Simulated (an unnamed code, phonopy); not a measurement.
Records of electronic-structure calculations.

```
! title: KBr (Fm-3m): phonons against volume
! method: DFT LDA, scalar-relativistic, plane waves, PAW
! program: the unnamed code and phonopy 4.10.0
! settings of one run: cutoff 420 eV, 8×8×8 k-mesh, fixed occupations, 4×4×4 q-mesh
! cost: 15 runs, 5.2 min in all on 4 threads of Intel Xeon Platinum 8488C (Sapphire Rapids), shared host (the runs of this entry)
! volume expansion coefficient at 300 K: 115.3 1e-6/K
! isothermal bulk modulus at 300 K: 16.75 GPa
! C_P at 300 K: 25.84 J/mol-atom/K
! Grüneisen parameter at 300 K: 1.587
! mean mode Grüneisen parameter at 300 K: 1.50
CELL_PARAMETERS angstrom
0.00000 3.18578 3.18578
3.18578 0.00000 3.18578
3.18578 3.18578 0.00000
ATOMIC_POSITIONS crystal
K 0.00000 0.00000 0.00000
Br 0.50000 0.50000 0.50000
```

[Logs are printed without paths, hosts, clocks, repeated set-up lines and the standing remarks that a program may print on its own settings, such as how far it seeks lower states.]

[Hosts, paths, dates, database ids (printed as entryN), source tags and the programs' standing remarks are cut or masked in the printed files.]

[A step with changed settings may run another functional than the one named; its input shows which.]
